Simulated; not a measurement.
# NiSO4 (Cmcm), small polaron or free hole

Aim: find out whether an added hole stays on one Ni atom in NiSO4 (Cmcm) by distorting the lattice there, how its energy compares with the band edge, and how the answer depends on the level of theory. The model is a cell of 48 host atoms.

Method: plane-wave PAW DFT, PBEsol+U; relaxation of all atoms of a supercell at fixed charge in a uniform background; PAW set soft_1.

**1. Set-up**

The cell holds 48 atoms: 8 Ni, 8 S and 32 O. Cell: a = 10.093 Å, b = 8.158 Å, c = 9.408 Å, α = 69.7°, β = 49.3°, γ = 61.0°. It derives from NiSO4 (space group Cmcm). Nearest the centre at fractional (0.500, 0.500, 0.500): Ni4 at 0.00 Å, O45 at 1.90 Å, O40 at 1.90 Å, O21 at 2.00 Å, O20 at 2.00 Å, O26 at 2.00 Å, O31 at 2.00 Å, Ni6 at 3.16 Å. The cell carries charge +1.

Screening for the image-charge correction: ε∞ = (3.57, 3.52, 3.46), ε0 = (9.04, 6.09, 6.06), from a response run on this crystal (DFPT, PBEsol+U) at that run's own cell.

The cell's shortest repeat is 8.2 Å.

The centre named in tables marks the trial (one Ni atom), and distances without another origin count from it. The distances above are those of the displaced start. The host is magnetic; its moments were started antiferromagnetic in the unit cell, high spin, and no other order was tried. Moments below are changes from the cell without the carrier.

**2. Relaxation with the hole, PBEsol+U (7 eV)**

A Hubbard term on the orbitals that would hold the carrier penalises fractional filling; its size is not known beforehand, so several values are tried from the same distorted start. U acts on Ni d 7.0 eV, through orthogonalised atomic orbitals. A carrier doesn't trap itself from the perfect lattice, where equivalent sites compete, so the atoms around the trial site start displaced and the site's starting moment is changed by the carrier's spin. The total moment is locked to the host's, changed by one carrier.

File qp1_M1_trap.U7relax/input.yaml:

```yaml
crystal:
  lattice:
    - [0.0, 7.86845165, 6.32186744]
    - [5.15690987, 1.2e-07, 6.32186729]
    - [5.15690987, 7.86845153, 1.6e-07]
  atoms:
    - { symbol: Ni, position: [0.0, 0.0, 0.0], spin: 2.0 }
    - { symbol: Ni, position: [0.0, 0.0, 0.5], spin: 2.0 }
    - { symbol: Ni, position: [0.5, 0.5, 0.0], spin: 2.0 }
    - { symbol: Ni, position: [0.5, 0.5, 0.5], spin: 3.0 }
    - { symbol: Ni, position: [0.25, 0.25, 0.25], spin: -2.0 }
    - { symbol: Ni, position: [0.25, 0.25, 0.75], spin: -2.0 }
    - { symbol: Ni, position: [0.75, 0.75, 0.25], spin: -2.0 }
    - { symbol: Ni, position: [0.75, 0.75, 0.75], spin: -2.0 }
    - { symbol: S, position: [0.050324, 0.699676, 0.300324] }
    - { symbol: S, position: [0.050324, 0.699676, 0.800324] }
    - { symbol: S, position: [0.550324, 0.199676, 0.300324] }
    - { symbol: S, position: [0.550324, 0.199676, 0.800324] }
    - { symbol: S, position: [0.449676, 0.800324, 0.199676] }
    - { symbol: S, position: [0.449676, 0.800324, 0.699676] }
    - { symbol: S, position: [0.949676, 0.300324, 0.199676] }
    - { symbol: S, position: [0.949676, 0.300324, 0.699676] }
    - { symbol: O, position: [0.011115, 0.238885, 0.023962] }
    - { symbol: O, position: [0.011115, 0.238885, 0.523962] }
    - { symbol: O, position: [0.511115, 0.738885, 0.023962] }
    - { symbol: O, position: [0.510659, 0.727477, 0.522766] }
    - { symbol: O, position: [0.489341, 0.272523, 0.477234] }
    - { symbol: O, position: [0.488885, 0.261115, 0.976038] }
    - { symbol: O, position: [0.988885, 0.761115, 0.476038] }
    - { symbol: O, position: [0.988885, 0.761115, 0.976038] }
    - { symbol: O, position: [0.226038, 0.523962, 0.238885] }
    - { symbol: O, position: [0.239098, 0.522766, 0.727477] }
    - { symbol: O, position: [0.726038, 0.023962, 0.238885] }
    - { symbol: O, position: [0.726038, 0.023962, 0.738885] }
    - { symbol: O, position: [0.273962, 0.976038, 0.261115] }
    - { symbol: O, position: [0.273962, 0.976038, 0.761115] }
    - { symbol: O, position: [0.760902, 0.477234, 0.272523] }
    - { symbol: O, position: [0.773962, 0.476038, 0.761115] }
    - { symbol: O, position: [0.097219, 0.348071, 0.151929] }
    - { symbol: O, position: [0.097219, 0.348071, 0.651929] }
    - { symbol: O, position: [0.597219, 0.848071, 0.151929] }
    - { symbol: O, position: [0.597219, 0.848071, 0.651929] }
    - { symbol: O, position: [0.098071, 0.847219, 0.152781] }
    - { symbol: O, position: [0.098071, 0.847219, 0.652781] }
    - { symbol: O, position: [0.598071, 0.347219, 0.152781] }
    - { symbol: O, position: [0.593188, 0.354791, 0.645209] }
    - { symbol: O, position: [0.402781, 0.151929, 0.348071] }
    - { symbol: O, position: [0.402781, 0.151929, 0.848071] }
    - { symbol: O, position: [0.902781, 0.651929, 0.348071] }
    - { symbol: O, position: [0.902781, 0.651929, 0.848071] }
    - { symbol: O, position: [0.406812, 0.645209, 0.354791] }
    - { symbol: O, position: [0.401929, 0.652781, 0.847219] }
    - { symbol: O, position: [0.901929, 0.152781, 0.347219] }
    - { symbol: O, position: [0.901929, 0.152781, 0.847219] }
  host:
    repeats: [1, 1, 1]
    atoms:
      - { symbol: Ni, position: [0.0, 0.0, 0.0], spin: 2.0 }
      - { symbol: Ni, position: [0.0, 0.0, 0.5], spin: 2.0 }
      # ... 46 more atoms of the perfect host
total_charge: 1
basis:
  ecutwfc: 420
  xc_grid: 2
hamiltonian:
  xc: pbesol
  hubbard:
    sites: [{ species: Ni, l: d, u_eff: 7.0 }]
    projectors: ortho-atomic
  pseudopotentials: { kind: paw, paw: { folder: soft_1 }, xc_functional: pbe }
kpoints:
  mp_grid: { grid: [1, 1, 1] }
magnetization:
  spin_polarized: true
  initial_magnetization: 1
  spin_locking: { lock_magnetization: hard }
scf:
  occupations: { method: fixed }
  max_iter: 80
output:
  forces: true
  charged_corrections:
    epsilon: [3.57, 3.52, 3.46]
    static_epsilon: [9.04, 6.09, 6.06]
    defect_position: [0.5, 0.5, 0.5]
relax:
  f_tol: 0.025
  max_steps: 60
  random_displacement: { amplitude: 0.02, seed: 5013 }
checkpoint:
  write: "../qp1_M1_trap.U7relax.run"
  compress: false
  write_wavefunctions: true
  write_every: 100000
```

On the command line:

```sh
$ dft run input.yaml --threads 4 --pin off --max-ram 9420MiB --backend cpu --events-out ev --progress --plain --runs-dir out
```

Numbers of over 12 decimals in the logs are rounded to 6 here.

The program printed:

```text
[... repeated set-up lines and file paths are left out, and long positions are rounded to six places ...]
Engine: dft, aarch64-unknown-linux-gnu
Pseudopotentials: kind: paw
Pseudopotential: Ni, paw, valence charge 18, recommended cutoff 420 eV (normal), soft_1/Ni.paw
Pseudopotential: S, paw, valence charge 6, recommended cutoff 420 eV (normal), soft_1/S.paw
Pseudopotential: O, paw, valence charge 6, recommended cutoff 420 eV (normal), soft_1/O.paw
Functional definition: PBEsol
  exchange = pbesol_x
  correlation = pbesol_c
Crystal: 48 atoms, lattice volume = 513.043 Å³
Basis set: ecut = 420 eV, 10043 PW (Γ), exchange–correlation on 144×120×128 points (8 copies of the dense FFT grid, shifted against one another)
Bands: 240, of which v1, the nominal top of the filled ones, is band 192 counted from 1 (191 counted from 0)
Symmetry: 1 space group operations
k-points: 1
Non-local potential: Ni, projectors of the file, l = 0: 3, l = 1: 2, l = 2: 3, l = 3: 1
Non-local potential: S, projectors of the file, l = 0: 2, l = 1: 2, l = 2: 1
Non-local potential: O, projectors of the file, l = 0: 2, l = 1: 2, l = 2: 1
PAW form: soft (Blöchl's): semilocal exchange-correlation on the pseudo side does not see the compensation charge
PAW frozen core: Ni, regenerated for the run's functional, and the local potential with it (the file was generated under x = pbe(κ = 0.804, μ = 0.219515), c = pbe(β = 0.066725))
PAW frozen core: S, regenerated for the run's functional, and the local potential with it (the file was generated under x = pbe(κ = 0.804, μ = 0.219515), c = pbe(β = 0.066725))
PAW frozen core: O, regenerated for the run's functional, and the local potential with it (the file was generated under x = pbe(κ = 0.804, μ = 0.219515), c = pbe(β = 0.066725))
PAW one-centre angular grid: Ni, 590 points (default); XC on 64 Gauss nodes
PAW one-centre angular grid: S, 110 points (default); XC on 64 Gauss nodes
PAW one-centre angular grid: O, 110 points (default); XC on 64 Gauss nodes
Initial density: superposition of atomic densities (chi_scale 0.1, normalization cell, long waves kept (reshape's long-wave potential 0.14 eV rms))
Starting moments: Σ|m| = 17 μB on 8 of 48 sites
Initial wavefunctions: pseudopotential atomic-orbital guess
Functional: x = pbesol(κ = 0.804, μ = 0.123457), c = pbesol(β = 0.046)
SCF iter   1: F=—  HF=-71556.856753 eV  |F-HF|=—  |Δ(HF+E_count)|=         —  Δρ=2.38e-1 (↑2.27e-1 ↓2.38e-1)  dr2=7.36e2  dr2_m=7.36e1  M=1.000 μB ∫|m|=1.918 μB  β_m=0.30  ethr=3.10e-3  ⟨swp⟩=5.0  Hψ=1811  notcnv=0  defer=87
preconditioner: auto → Resta (q_TF=auto, 2.599 Å⁻¹)  ε∞=4.1  [insulator: Δε(μ)=0.023 eV  Ē_g=16.499 eV  n_scr=158 (ndim 8)  ℏωp=29.3 eV  f_vac=0.049  ε∞_Penn≈4.1]
spin=Collinear: Resta preconditioning applied to the charge; magnetization (m = ρ↑ − ρ↓) channel mixes plain (no charge-response kernel on spin).
SCF iter   2: F=—  HF=-71429.884865 eV  |F-HF|=—  |Δ(HF+E_count)|=    1.27e2  Δρ=7.05e-2 (↑6.28e-2 ↓7.05e-2)  dr2=5.43e1  dr2_m=2.39e0  M=1.000 μB ∫|m|=14.095 μB  β_m=0.29  ethr=3.10e-3  ⟨swp⟩=4.5  Hψ=1313  notcnv=0  defer=80
SCF iter   3: F=—  HF=-71424.289783 eV  |F-HF|=—  |Δ(HF+E_count)|=    5.60e0  Δρ=5.31e-2 (↑3.76e-2 ↓5.31e-2)  dr2=2.56e1  dr2_m=3.36e0  M=1.000 μB ∫|m|=13.507 μB  β_m=0.42  ethr=3.10e-3  ⟨swp⟩=2.5  Hψ=919  notcnv=0  defer=89
SCF iter   4: F=—  HF=-71428.128839 eV  |F-HF|=—  |Δ(HF+E_count)|=    3.84e0  Δρ=5.13e-2 (↑3.01e-2 ↓5.13e-2)  dr2=1.45e1  dr2_m=2.65e0  M=1.000 μB ∫|m|=15.269 μB  β_m=0.47  ethr=3.10e-3  ⟨swp⟩=3.0  Hψ=902  notcnv=0  defer=89
SCF iter   5: F=—  HF=-71433.969961 eV  |F-HF|=—  |Δ(HF+E_count)|=    5.84e0  Δρ=2.85e-2 (↑2.60e-2 ↓2.85e-2)  dr2=4.86e0  dr2_m=1.69e0  M=1.000 μB ∫|m|=16.085 μB  β_m=0.71  ethr=3.10e-3  ⟨swp⟩=3.5  Hψ=915  notcnv=0  defer=87
SCF iter   6: F=—  HF=-71436.691029 eV  |F-HF|=—  |Δ(HF+E_count)|=    2.72e0  Δρ=1.89e-2 (↑1.39e-2 ↓1.89e-2)  dr2=2.92e0  dr2_m=3.80e-1  M=1.000 μB ∫|m|=16.341 μB  β_m=0.66  ethr=1.27e-3  ⟨swp⟩=3.0  Hψ=660  notcnv=0  defer=93
SCF iter   7: F=—  HF=-71436.517237 eV  |F-HF|=—  |Δ(HF+E_count)|=   1.74e-1  Δρ=1.69e-2 (↑7.73e-3 ↓1.69e-2)  dr2=1.78e0  dr2_m=3.69e-1  M=1.000 μB ∫|m|=16.008 μB  β_m=0.65  ethr=7.62e-4  ⟨swp⟩=2.5  Hψ=909  notcnv=0  defer=82
SCF iter   8: F=—  HF=-71436.594300 eV  |F-HF|=—  |Δ(HF+E_count)|=   7.71e-2  Δρ=1.45e-2 (↑4.39e-3 ↓1.45e-2)  dr2=1.23e0  dr2_m=2.43e-1  M=1.000 μB ∫|m|=15.975 μB  β_m=0.82  ethr=4.64e-4  ⟨swp⟩=2.5  Hψ=594  notcnv=0  defer=86
SCF iter   9: F=—  HF=-71436.674056 eV  |F-HF|=—  |Δ(HF+E_count)|=   7.98e-2  Δρ=6.76e-3 (↑3.42e-3 ↓6.76e-3)  dr2=3.93e-1  dr2_m=2.97e-2  M=1.000 μB ∫|m|=16.053 μB  β_m=0.66  ethr=3.22e-4  ⟨swp⟩=3.0  Hψ=825  notcnv=0  defer=87
SCF iter  10: F=—  HF=-71436.615877 eV  |F-HF|=—  |Δ(HF+E_count)|=   5.82e-2  Δρ=3.60e-3 (↑7.98e-4 ↓3.60e-3)  dr2=6.78e-2  dr2_m=1.26e-2  M=1.000 μB ∫|m|=16.040 μB  β_m=0.79  ethr=1.03e-4  ⟨swp⟩=2.5  Hψ=671  notcnv=0  defer=91
SCF iter  11: F=—  HF=-71436.617639 eV  |F-HF|=—  |Δ(HF+E_count)|=   1.76e-3  Δρ=3.11e-3 (↑8.16e-4 ↓3.11e-3)  dr2=7.15e-2  dr2_m=8.61e-3  M=1.000 μB ∫|m|=16.021 μB  β_m=0.79  ethr=1.77e-5  ⟨swp⟩=2.5  Hψ=671  notcnv=0  defer=93
SCF iter  12: F=—  HF=-71436.614610 eV  |F-HF|=—  |Δ(HF+E_count)|=   3.03e-3  Δρ=1.27e-3 (↑4.98e-4 ↓1.27e-3)  dr2=9.64e-3  dr2_m=1.82e-3  M=1.000 μB ∫|m|=16.039 μB  β_m=0.73  ethr=1.77e-5  ⟨swp⟩=2.5  Hψ=780  notcnv=0  defer=92
SCF iter  13: F=—  HF=-71436.616783 eV  |F-HF|=—  |Δ(HF+E_count)|=   2.17e-3  Δρ=8.92e-4 (↑2.36e-4 ↓8.92e-4)  dr2=4.43e-3  dr2_m=8.63e-4  M=1.000 μB ∫|m|=16.035 μB  β_m=0.86  ethr=2.52e-6  ⟨swp⟩=2.0  Hψ=767  notcnv=0  defer=93
SCF iter  14: F=—  HF=-71436.619464 eV  |F-HF|=—  |Δ(HF+E_count)|=   2.68e-3  Δρ=6.22e-4 (↑3.29e-4 ↓6.22e-4)  dr2=3.02e-3  dr2_m=3.23e-4  M=1.000 μB ∫|m|=16.040 μB  β_m=0.76  ethr=1.16e-6  ⟨swp⟩=3.0  Hψ=844  notcnv=0  defer=93
SCF iter  15: F=—  HF=-71436.619537 eV  |F-HF|=—  |Δ(HF+E_count)|=   7.35e-5  Δρ=3.21e-4 (↑1.76e-4 ↓3.21e-4)  dr2=7.98e-4  dr2_m=8.60e-5  M=1.000 μB ∫|m|=16.039 μB  β_m=0.77  ethr=7.90e-7  ⟨swp⟩=2.0  Hψ=690  notcnv=0  defer=93
SCF iter  16: F=—  HF=-71436.619993 eV  |F-HF|=—  |Δ(HF+E_count)|=   4.56e-4  Δρ=2.09e-4 (↑1.25e-4 ↓2.09e-4)  dr2=3.61e-4  dr2_m=3.07e-5  M=1.000 μB ∫|m|=16.038 μB  β_m=0.76  ethr=2.08e-7  ⟨swp⟩=3.0  Hψ=839  notcnv=0  defer=93
SCF iter  17: F=—  HF=-71436.620314 eV  |F-HF|=—  |Δ(HF+E_count)|=   3.20e-4  Δρ=1.11e-4 (↑7.72e-5 ↓1.11e-4)  dr2=9.03e-5  dr2_m=8.75e-6  M=1.000 μB ∫|m|=16.037 μB  β_m=0.87  ethr=9.42e-8  ⟨swp⟩=2.5  Hψ=830  notcnv=0  defer=93
[...]
SCF iter   5: F=—  HF=-71438.075451 eV  |F-HF|=—  |Δ(HF+E_count)|=   1.08e-3  Δρ=2.01e-5 (↑1.76e-5 ↓2.01e-5)  dr2=3.15e-6  dr2_m=3.16e-7  M=1.000 μB ∫|m|=16.028 μB  β_m=0.87  ethr=1.62e-9  ⟨swp⟩=3.0  Hψ=893  notcnv=0  defer=79
SCF iter   6: F=—  HF=-71438.075457 eV  |F-HF|=—  |Δ(HF+E_count)|=   6.06e-6  Δρ=1.43e-5 (↑1.30e-5 ↓1.43e-5)  dr2=1.42e-6  dr2_m=1.62e-7  M=1.000 μB ∫|m|=16.028 μB  β_m=0.93  ethr=8.21e-10  ⟨swp⟩=3.0  Hψ=846  notcnv=0  defer=79
SCF iter   7: F=—  HF=-71438.075461 eV  |F-HF|=—  |Δ(HF+E_count)|=   3.34e-6  Δρ=1.10e-5 (↑9.43e-6 ↓1.10e-5)  dr2=9.05e-7  dr2_m=1.02e-7  M=1.000 μB ∫|m|=16.028 μB  β_m=0.97  ethr=3.70e-10  ⟨swp⟩=3.0  Hψ=913  notcnv=0  defer=79
SCF iter   8: F=—  HF=-71438.075466 eV  |F-HF|=—  |Δ(HF+E_count)|=   5.20e-6  Δρ=1.30e-5 (↑1.01e-5 ↓1.30e-5)  dr2=1.82e-6  dr2_m=7.23e-8  M=1.000 μB ∫|m|=16.028 μB  β_m=0.88  ethr=2.36e-10  ⟨swp⟩=3.5  Hψ=964  notcnv=0  defer=79
SCF iter   9: F=—  HF=-71438.075467 eV  |F-HF|=—  |Δ(HF+E_count)|=   1.10e-6  Δρ=6.52e-6 (↑4.76e-6 ↓6.52e-6)  dr2=3.67e-7  dr2_m=3.91e-8  M=1.000 μB ∫|m|=16.028 μB  β_m=0.94  ethr=2.36e-10  ⟨swp⟩=3.0  Hψ=891  notcnv=0  defer=79
SCF iter  10: F=—  HF=-71438.075468 eV  |F-HF|=—  |Δ(HF+E_count)|=   6.26e-7  Δρ=7.31e-6 (↑4.98e-6 ↓7.31e-6)  dr2=4.80e-7  dr2_m=3.52e-8  M=1.000 μB ∫|m|=16.028 μB  β_m=0.97  ethr=9.57e-11  ⟨swp⟩=3.0  Hψ=915  notcnv=0  defer=79
SCF iter  11: F=—  HF=-71438.075468 eV  |F-HF|=—  |Δ(HF+E_count)|=   5.02e-7  Δρ=5.04e-6 (↑3.54e-6 ↓5.04e-6)  dr2=2.14e-7  dr2_m=1.94e-8  M=1.000 μB ∫|m|=16.028 μB  β_m=0.98  ethr=9.57e-11  ⟨swp⟩=3.0  Hψ=780  notcnv=0  defer=79
SCF iter  12: F=—  HF=-71438.075469 eV  |F-HF|=—  |Δ(HF+E_count)|=   2.65e-7  Δρ=4.50e-6 (↑3.33e-6 ↓4.50e-6)  dr2=2.04e-7  dr2_m=1.11e-8  M=1.000 μB ∫|m|=16.028 μB  β_m=0.97  ethr=2.61e-11  ⟨swp⟩=5.0  Hψ=1611  notcnv=0
SCF iter  13: F=—  HF=-71438.075469 eV  |F-HF|=—  |Δ(HF+E_count)|=   1.69e-7  Δρ=3.30e-6 (↑2.58e-6 ↓3.30e-6)  dr2=1.09e-7  dr2_m=4.40e-9  M=1.000 μB ∫|m|=16.028 μB  β_m=0.80  ethr=5.33e-11  ⟨swp⟩=3.0  Hψ=773  notcnv=0  defer=79
SCF iter  14: F=-71438.075469 eV  HF=-71438.075469 eV  |F-HF|=1.31e-8  |Δ(HF+E_count)|=   5.06e-8  Δρ=1.37e-6 (↑9.49e-7 ↓1.37e-6)  dr2=1.85e-8  dr2_m=8.48e-10  M=1.000 μB ∫|m|=16.028 μB  ethr=2.61e-11  ⟨swp⟩=4.0  Hψ=1481  notcnv=0
SCF 5 converged in 14 iterations: F = -71438.075469 eV  dr2 = 1.85e-8
relax step   5: F+E_penalty+E_count = -71438.07546875 eV  Δ(F+E_penalty+E_count) = -1.345e-3 eV  max|allowed force component| = 2.200e-2 eV/Å  Δτ_max = 0.0056 Å  (14 SCF iters, accepted)
NSCF: frozen V_eff on 1 k-points
the band table was solved once a step of the walk had ended and its energy, with any forces and stress, was formed, with the checks that follow a solve (1654 applications of the Hamiltonian). They found nothing against the state; [...]
SCF converged after 14 iterations
Stability checked in part: among states of this total moment the steps that led to this state did not find it unstable. No probe was made; neither looks for a lower state of another moment (fixed_total_moment; see scf.lower_state_search)
Magnetization: 1.0000 μB (192.0000 up, 191.0000 down)
Absolute magnetization: 16.0175 μB (∫|ρ↑−ρ↓|, with the PAW one-centre terms)
Spin contamination: 7.8279 ħ² per cell (⟨S²⟩ above its minimum at these occupations)
Per-site moments (μB) at R_I (Å): [(1.743219, 0.831788), (1.743097, 0.831612), (1.743148, 0.831699), [... 45 left out ...]
Free energy (F): -71438.075469 eV
Harris-Foulkes:  -71438.075469 eV  (|F-HF|=1.31e-8)
Internal energy: -71438.075469 eV  (E = F + TS)
E sigma→0 (E₀):  -71438.075469 eV
Fermi energy:    6.107213 (↑ 6.107213, ↓ 5.887929) eV
--- Per-component energies (eV) ---
  E_band       = -4694.607818
  E_kinetic    = 8962.775786
  E_local      = -46977.242397  (includes V_loc(G=0)·N_el)
  E_nonlocal   = 1063.810989
  E_hartree    = 21682.189627
  E_xc         = -3828.245748
  E_vxc        = -4680.624233  (∫ρ·V_xc dr)
  E_hubbard    = 6.682810  (on-site DFT+U / exact-exchange correction)
  E_vhub       = -216.829035  (the Hubbard potential's part of the band-sum identity)
  E_paw        = -22735.141379  (= ΣΔE_a)
  E_vpaw       = -6210.912883  (= ΣTr[D̂ρ^β])
  E_aug_tail   = 0.031590  (compensation charges beyond the density's cutoff)
  E_ewald      = -29616.139870
  E_core_change = 3.203122  (= ΣΔE_core)
  E_smearing   = -0.000000  (= −TS)
  E_closure    = 0.000000  (closes the sum)
  E_deformation_potential = 14.394668  (in the stress; not in F)
  Σ components = -71438.075469   (vs F -71438.075469, Δ=0.00e0)
--- Forces (eV/Å), atoms counted from 1 ---
  atom   1  Ni     0.00109433    -0.00064917    -0.00258879
  atom   2  Ni     0.00313237     0.00104145     0.00030848
  [... 1 atom left out ...]
  atom   4  Ni     0.00396297     0.00037380    -0.00134086
  [... 1 atom left out ...]
  atom   6  Ni     0.00120171    -0.00341888    -0.00297942
  atom   7  Ni    -0.00215168     0.00248788     0.00791571
  [... 5 atoms left out ...]
  atom  13  S     -0.00403351     0.01281623     0.00436297
  [... 6 atoms left out ...]
  atom  20  O     -0.01231133    -0.01063755    -0.00486900
  atom  21  O      0.00440444     0.00708769    -0.00522193
  [... 4 atoms left out ...]
  atom  26  O     -0.00958936     0.00630868    -0.00351755
  [... 4 atoms left out ...]
  atom  31  O      0.00628049    -0.00640016     0.00460653
  [... 8 atoms left out ...]
  atom  40  O     -0.00891312     0.01549893     0.02179957
  [... 4 atoms left out ...]
  atom  45  O     -0.00139251    -0.00592458    -0.01980101
  [... 3 atoms left out ...]
  max |Σ_I F_I| component: 7.52e-6 eV/Å
--- Charged-cell corrections in eV (Makov–Payne, q = +1.000 e, ε = [9.040, 6.090, 6.060]) ---
  F (periodic)     = -71438.075469  (uncorrected; the corrections below are reported, never added to it)
  E_corr1          = +0.371510  (monopole, q²α_M/2ε̄L, of the cell on which ε is isotropic)
  F Makov-Payne    = -71437.703959  (F + E_corr1; no measured alignment; for a localised charge, not one spread in a band: unchecked)
  no potential alignment in this run, which stands beside a crystal: run the host's input off dft write-host-input, and read the two finished runs by dft place-levels (neither reads a slab, a wire or a sheet, whose cell leaves a vacuum)
--- Band table (eV) ---
  k-point 0 ↑: bands = ["-97.7180", "-97.7175", "-97.7175", "-97.7171", [... 232 left out ...] "16.6277", "16.6283", "16.7104", "16.7112"]
  k-point 0 ↓: bands = ["-97.7352", "-97.7340", "-97.7337", "-97.7327", [... 232 left out ...] "16.6672", "16.6677", "16.7194", "16.7239"]
Occupation matrices written to <dir>
--- The result so far, ahead of a search for a lower minimum behind the relaxation; the run's own can be another ---
--- Relaxed structure (5 steps of the walk, 5 accepted, 0 SCFs on fresh bases) ---
  F+E_penalty+E_count = -71438.07546875 eV   max|allowed force component| = 2.200e-2 eV/Å
  atoms:
    - { symbol: Ni, position: [-0.000102, 0.000210, 1.0233977918119775e-5] }
    - { symbol: Ni, position: [-6.984924229671278e-5, 0.000116, 0.500037] }
    [... 1 atom left out ...]
    - { symbol: Ni, position: [0.499933, 0.500146, 0.499940] }
    [... 1 atom left out ...]
    - { symbol: Ni, position: [0.250012, 0.250080, 0.750132] }
    - { symbol: Ni, position: [0.749760, 0.750200, 0.250088] }
    [... 5 atoms left out ...]
    - { symbol: S, position: [0.449175, 0.802043, 0.198106] }
    [... 6 atoms left out ...]
    - { symbol: O, position: [0.510546, 0.740264, 0.523522] }
    - { symbol: O, position: [0.489252, 0.260055, 0.476692] }
    [... 4 atoms left out ...]
    - { symbol: O, position: [0.225704, 0.523631, 0.740351] }
    [... 4 atoms left out ...]
    - { symbol: O, position: [0.774101, 0.476724, 0.259804] }
    [... 8 atoms left out ...]
    - { symbol: O, position: [0.597825, 0.346284, 0.654237] }
    [... 4 atoms left out ...]
    - { symbol: O, position: [0.401624, 0.654269, 0.346025] }
    [... 51 atoms left out ...]
```

Elapsed: 71 s, on 4 threads of Arm Neoverse V1, shared host; peak memory 1.1 GiB.

Relaxation path:

| step | energy less that of the first step (eV) | largest force component (eV/Å) |
| --- | --- | --- |
| 1 | 0.0000 | 3.9608 |
| 2 | -0.8567 | 2.5168 |
| 3 | -1.4527 | 0.0673 |
| 4 | -1.4533 | 0.0388 |
| 5 | -1.4547 | 0.0220 |

The atoms that moved most (Å, from the sites as typed, ahead of the random displacement):

| atom | dx | dy | dz | length |
| --- | --- | --- | --- | --- |
| O45 | 0.000 | -0.109 | 0.024 | 0.112 |
| O40 | 0.001 | 0.108 | -0.025 | 0.111 |
| O31 | -0.070 | 0.004 | 0.080 | 0.106 |
| O26 | 0.069 | -0.004 | -0.080 | 0.106 |
| O20 | 0.068 | 0.005 | 0.080 | 0.105 |
| O21 | -0.069 | -0.005 | -0.080 | 0.105 |
| O42 | -0.001 | 0.018 | -0.013 | 0.023 |
| O35 | -0.002 | -0.018 | 0.013 | 0.022 |

The moves above count from the input, in which the atoms at the trial site were already displaced.

Neighbours of the ideal centre at the end:

| atom | distance (Å) |
| --- | --- |
| Ni4 | 0.001 |
| O40 | 2.015 |
| O45 | 2.017 |
| O21 | 2.104 |
| O31 | 2.105 |
| O26 | 2.106 |
| O20 | 2.106 |
| Ni6 | 3.160 |
| Ni7 | 3.161 |
| S12 | 3.196 |
| S13 | 3.198 |

The sizes of all changes add to about 0.8 μB, shared by more than 30 atoms in effect: the carrier has spread out.

(Continued in part 2 of 2.)

[Logs are printed without paths, hosts, clocks, repeated set-up lines and the standing remarks that a program may print on its own settings, such as how far it seeks lower states.]

[Hosts, paths, dates, database ids (printed as entryN), source tags and the programs' standing remarks are cut or masked in the printed files.]

[For some hosts the program warned that the k-mesh of the response run may be too coarse for force constants and the static dielectric constant; such warnings are not shown here.]
